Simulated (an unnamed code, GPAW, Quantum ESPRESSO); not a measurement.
# Monolayer Al2ZnS4: surface electronic structure, part 4 of 8

Aim: the bands that angle-resolved photoemission would see on monolayer Al2ZnS4, and the vacuum level.

unnamed code, Quantum ESPRESSO 7.5 and GPAW 26.7.0; DFT, LDA, plane-wave PAW, default files, scalar-relativistic (the session's first sound run).

So far, work function, upper face (eV): step 3 (relaxing the atoms) 6.96.

### 4. Layer-resolved bands, DOS and potential (continued)

Regions along c: top from 14.4 to 20.2 Å, middle from 10.1 to 13.8 Å, bottom from 3.7 to 9.6 Å.

States with weight above 0.08 nearest the zero at K of the zone, within the window kept, -8.0 to 2.7 eV (levels that the program groups as degenerate share a row):

```csv
E (eV),"weight, total","weight, top","weight, middle","weight, bottom"
-5.00,1.00,0.06,0.46,0.40
-4.50,1.00,0.63,0.29,0.04
-3.92,1.00,0.01,0.37,0.58
-3.88,1.00,0.19,0.56,0.12
-2.93,1.00,0.81,0.15,0.02
-2.38,1.00,0.29,0.48,0.04
-0.47,1.00,0.95,0.03,0.00
1.76,1.00,0.03,0.19,0.71
2.18,1.00,0.04,0.60,0.20
2.53,1.00,0.01,0.24,0.72
```

States with weight above 0.08 nearest the zero at Γ of the zone, within the window kept, -8.0 to 2.7 eV (levels that the program groups as degenerate share a row):

```csv
E (eV),"weight, total","weight, top","weight, middle","weight, bottom"
-4.33,2.00,0.00,0.03,1.97
-3.49,1.00,0.29,0.32,0.23
-3.01,2.00,0.01,1.78,0.07
-2.50,2.00,0.02,1.79,0.04
-0.95,1.00,0.64,0.23,0.08
0.29,2.00,1.99,0.01,0.00
0.31,1.00,0.03,0.09,0.86
1.69,1.00,0.06,0.73,0.13
2.02,1.00,0.03,0.82,0.04
2.68,2.00,0.00,0.30,1.64
```

States with weight above 0.08 nearest the zero at M of the zone, within the window kept, -8.0 to 2.7 eV (levels that the program groups as degenerate share a row):

```csv
E (eV),"weight, total","weight, top","weight, middle","weight, bottom"
-4.59,1.00,0.06,0.53,0.31
-4.41,1.00,0.01,0.88,0.06
-4.24,1.00,0.18,0.18,0.58
-2.73,1.00,0.31,0.45,0.07
-2.65,1.00,0.04,0.83,0.04
-1.27,1.00,0.96,0.03,0.00
-0.57,1.00,0.87,0.09,0.01
-0.20,1.00,0.03,0.24,0.67
1.02,1.00,0.04,0.46,0.44
1.62,1.00,0.01,0.40,0.56
```

The largest force component on a free atom is 0.106 eV/Å. The relaxation held a dispersion term that this run leaves out, so the two needn't agree; the term doesn't enter the levels. At the Fermi level the DOS is 0.94 states/eV a cell, and on the broadened curves S 3p holds 48 % of the total there.

### 5. With PBEsol

This step: DFT, PBEsol, plane-wave PAW, default files, scalar-relativistic (unnamed code).

The run is repeated with PBEsol on the same cell, to see how much the levels hang on the functional.

File input.yaml:

```yaml
crystal:
  lattice:
    - [3.6880178989, 3.0e-10, 0.0]
    - [-1.8440089497, 3.1939171899, 0.0]
    - [0.0, 0.0, 24.0116715719]
  atoms:
    - { symbol: S, position: [0.6666666667, 0.3333333333, 0.6764911656] }
    - { symbol: Zn, position: [0.3333333333, 0.6666666667, 0.6526818929] }
    - { symbol: S, position: [0.3333333333, 0.6666666667, 0.5484388477] }
    - { symbol: Al, position: [0.6666666667, 0.3333333333, 0.5043153188] }
    - { symbol: S, position: [0.0, 0.0, 0.4469608194] }
    - { symbol: Al, position: [0.0, 0.0, 0.3562812199] }
    - { symbol: S, position: [0.6666666667, 0.3333333333, 0.3191706857] }
kpoints:
  mp_grid: { grid: [12, 12, 1] }
scf:
  occupations: { method: fermi_dirac, width: 0.05 }
  n_extra_bands: 9
hamiltonian:
  xc: pbesol
  pseudopotentials: { kind: paw }
output:
  forces: true
  write_potential: true
  volumetric_format: []
  eigenstates:
    kpoints:
      - [0.33333333, 0.33333333, 0.0]
      - [0.31666667, 0.31666667, 0.0]
      - [0.3, 0.3, 0.0]
      - [0.28333333, 0.28333333, 0.0]
      - [0.26666667, 0.26666667, 0.0]
      - [0.25, 0.25, 0.0]
      # [... 40 more points ...]
      - [0.36666667, 0.26666667, 0.0]
      - [0.35, 0.3, 0.0]
    e_range: [-8.0, 4.0]
    unfold:
      supercell_matrix: [[1, 0, 0], [0, 1, 0], [0, 0, 1]]
      layers:
        axis: 3
        edges: [0.152585, 0.400801, 0.4219, 0.573762, 0.60056, 0.843077]
efield:
  axis: 3
  dipole_correction: true
```

The run is started by

```bash
dft run input.yaml --threads 8 --pin off --max-ram 14336MiB --backend cpu --events-out ev --progress --plain --runs-dir out
```

Numbers of over 12 decimals in the logs are rounded to 6 here.

The log of the run:

```text
[...]
Crystal: 7 atoms, lattice volume = 282.839 Å³
Basis set: ecut = 420 eV, 5553 PW (Γ), exchange–correlation on 50×50×324 points (8 copies of the dense FFT grid, shifted against one another)
Bands: 30, of which v1, the nominal top of the filled ones, is band 21 counted from 1 (20 counted from 0)
Symmetry: 6 space group operations
[...]
k-points: 19 of 144 (time reversal used)
[...]
SCF iter   1: F=—  HF=-7875.819295 eV  |F-HF|=—  |Δ(HF+E_count)|=         —  Δρ=3.83e-3  dr2=1.06e0  ethr=1.77e-3  p=-0.156 e·Å  D=-9.97e-2 V/Å  ΔV_dip=2.39 eV  dr2_dipole=5.52e-1  V_vac-E_F(+/−)=6.36/3.97 eV  ⟨swp⟩=9.8  Hψ=3797  notcnv=0  defer=12
[...]
SCF iter  14: F=-7875.716310 eV  HF=-7875.716310 eV  |F-HF|=1.20e-10  |Δ(HF+E_count)|=   1.20e-8  Δρ=1.09e-6  dr2=5.80e-9  ethr=2.38e-10  p=-0.216 e·Å  D=-1.38e-1 V/Å  ΔV_dip=3.31 eV  dr2_dipole=2.71e-12  V_vac-E_F(+/−)=6.76/3.44 eV  ⟨swp⟩=22.1  Hψ=5092  notcnv=0
SCF 1 converged in 14 iterations: F = -7875.716310 eV  dr2 = 5.80e-9
[...]
SCF converged after 14 iterations
Free energy (F): -7875.716310 eV
[...]
Internal energy: -7875.709812 eV  (E = F + TS)
E sigma→0 (E₀):  -7875.713061 eV
Entropy (-TS):   -0.006499 eV (-0.928 meV/atom)
Fermi energy:    0.604918 eV
Dipole field:    D = -0.138043 V/Å  (p = -0.215770 e·Å, saw-weighted, corrected)
Work function:   Φ+ = 6.7592 eV   Φ− = 3.4446 eV
[...]
--- Forces (eV/Å), atoms counted from 1 ---
  atom   1  S     -0.00000000     0.00000000     0.28378285
  atom   2  Zn     0.00000000    -0.00000000     0.06359153
  atom   3  S     -0.00000000    -0.00000000     0.01642529
  atom   4  Al     0.00000000     0.00000000    -0.01135506
  atom   5  S     -0.00000000     0.00000000     0.02414781
  atom   6  Al     0.00000000     0.00000000    -0.09550918
  atom   7  S     -0.00000000    -0.00000000    -0.28108056
  max |Σ_I F_I| component: 2.70e-6 eV/Å
--- Band table (eV; the first three rows and the last of 19) ---
  k-point 0: bands = [... 17 lower, -1.9440, -0.3525, 0.8946, 0.8946, 0.9528, 2.3361, 2.6313, 3.2820, ... 5 higher]
  k-point 1: bands = [... 17 lower, -1.8735, -0.2807, 0.4252, 0.7647, 1.3063, 2.5990, 2.9136, 3.1182, ... 5 higher]
  k-point 2: bands = [... 17 lower, -1.8311, -0.5486, -0.1817, 0.4368, 1.6921, 2.6110, 3.1767, 3.6255, ... 5 higher]
  k-point 18: bands = [... 17 lower, -3.3114, -2.3312, -1.8022, 0.1065, 2.3430, 2.8065, 3.1707, 4.9160, ... 5 higher]
```

The job ended after 15 s (8 threads of Arm Neoverse N1, shared host; peak memory 0.9 GiB).

This step gave:

- free energy: -7875.7163 eV
- energy at zero smearing: -7875.7131 eV
- smearing term TS: 0.006499 eV
- Fermi energy: 0.6049 eV
- work function, upper face: 6.759 eV
- work function, lower face: 3.445 eV

A(k,E), total over k along the path and E. Zero: Fermi level.

Ten even steps from '0' (0.0 eV⁻¹) to '9' (9.1 eV⁻¹), each cell a mean:
```
221123222233333221110000001332
122211121223232222101100012011
111211122000100000111011110121
000000000110000121000121101100
000000000012221000110000000000
000000000124342100011100110000
211111112110001111100133211112
000000122322112322332100000000
000001101000000010000111200000
000011010000000001000000011000
112212100011111112310000001211
121100123333332100033444421211
000122333234444432100000011000
222122100221212134432000000222
233221112201210100234332223322
111221123233123233201344321121
222222222332223321233323333222
443223333211111133322344554444
988998775555455557655666679999
223333543433333434554332222222
221121000000000000012000000122
221000122211111222100122112222
```
Columns: k along the path (Å⁻¹) from 0 to 2.69; rows upwards: E (eV) from -7.7 to 2.65.

Peaks of A(k,E) at the labelled points: for each region the eleven nearest the zero at most, each over 6 % of that point's highest, and the highest may be left out; weight and spread sum the levels within three half widths or 0.3 eV, so near peaks share levels. Peaks of the spectral function, the first 40 of 115 rows:

```csv
point,weight on,E (eV),A (1/eV),weight near the peak,rms spread of levels (eV)
K,total,-5.72,7.277,3,0.21
K,total,-5.42,6.854,2,0.148
K,total,-5.04,6.653,1,0
K,total,-4.48,6.443,1,0
K,total,-3.94,9.587,2,0.029
K,total,-2.94,6.444,1,0
K,total,-2.4,6.332,1,0
K,total,-0.5,6.383,1,0
K,total,1.74,6.462,1,0
K,total,2.2,6.557,1,0
K,total,2.56,6.434,1,0
K,top,-6.16,7.822,3.706,0.131
K,top,-6.02,8.442,3.497,0.115
K,top,-5.94,8.266,3.896,0.154
K,top,-5.72,3.314,2.324,0.234
K,top,-5.42,6.209,1.339,0.136
K,top,-5.04,0.833,0.098,0
K,top,-4.48,4.02,0.637,0
K,top,-3.92,1.249,0.195,0.016
K,top,-2.94,5.214,0.818,0
K,top,-2.4,1.915,0.297,0
K,top,-0.5,6.052,0.95,0
K,middle,-6.24,1.686,0.831,0.103
K,middle,-5.72,3.021,0.507,0.083
K,middle,-5.42,0.395,0.498,0.077
K,middle,-5.04,2.813,0.434,0
K,middle,-4.48,1.831,0.281,0
K,middle,-3.92,4.723,0.949,0.029
K,middle,-2.94,0.976,0.147,0
K,middle,-2.4,2.973,0.473,0
K,middle,1.74,1.245,0.188,0
K,middle,2.2,3.812,0.593,0
K,middle,2.56,1.585,0.24,0
K,bottom,-7.08,5.654,0.919,0
K,bottom,-6.38,1.206,0.255,0.089
K,bottom,-6.16,0.46,0.266,0.109
K,bottom,-5.72,0.382,0.072,0.136
K,bottom,-5.04,2.527,0.395,0
K,bottom,-3.98,3.93,0.696,0.022
K,bottom,1.74,4.525,0.707,0
```

From the Fermi level. Table of planar mean, electrostatic potential by z:

```csv
z (Å),"planar mean, electrostatic potential (eV)"
0.0,5.03
0.5,4.34
1.0,3.65
1.5,3.44
2.0,3.44
2.5,3.44
3.0,3.44
3.5,3.44
4.0,3.44
4.5,3.44
5.0,3.43
5.5,3.39
6.0,3.20
6.5,2.29
7.0,-2.00
7.5,-8.23
8.0,-11.2
8.5,-6.98
9.0,-4.41
9.5,-0.278
10.0,-0.675
10.5,-5.40
11.0,-6.43
11.5,-5.17
12.0,-4.71
12.5,-6.94
13.0,-7.81
13.5,-4.69
14.0,1.70
14.5,3.50
15.0,0.173
15.5,-6.82
16.0,-10.8
16.5,-5.32
17.0,2.36
17.5,5.85
18.0,6.57
18.5,6.72
19.0,6.75
19.5,6.76
20.0,6.76
20.5,6.76
21.0,6.76
21.5,6.76
22.0,6.76
22.5,6.76
23.0,6.43
23.5,5.74
```

Levels are drawn here with a half width of 0.05 eV, so heights of A(k,E) don't compare between steps with other widths.

Side by side:

```csv
quantity,this run,base run,difference
"work function, upper face (eV)",6.7593,6.9584,-0.199
"work function, lower face (eV)",3.4446,3.6675,-0.223
```

One result that differs is the work function, lower face, 3.44 eV against 3.67 eV.

[end of part 4 of 8]

[Logs are printed without paths, hosts, clocks, repeated set-up lines and the standing remarks that a program may print on its own settings, such as how far it seeks lower states.]

[Hosts, paths, dates, database ids (printed as entryN), source tags and the programs' standing remarks are cut or masked in the printed files.]

[Maps of the electrostatic potential energy from the unnamed code leave out the sawtooth potential of an applied field or a dipole correction, so their vacuum need not be flat; work functions include it.]
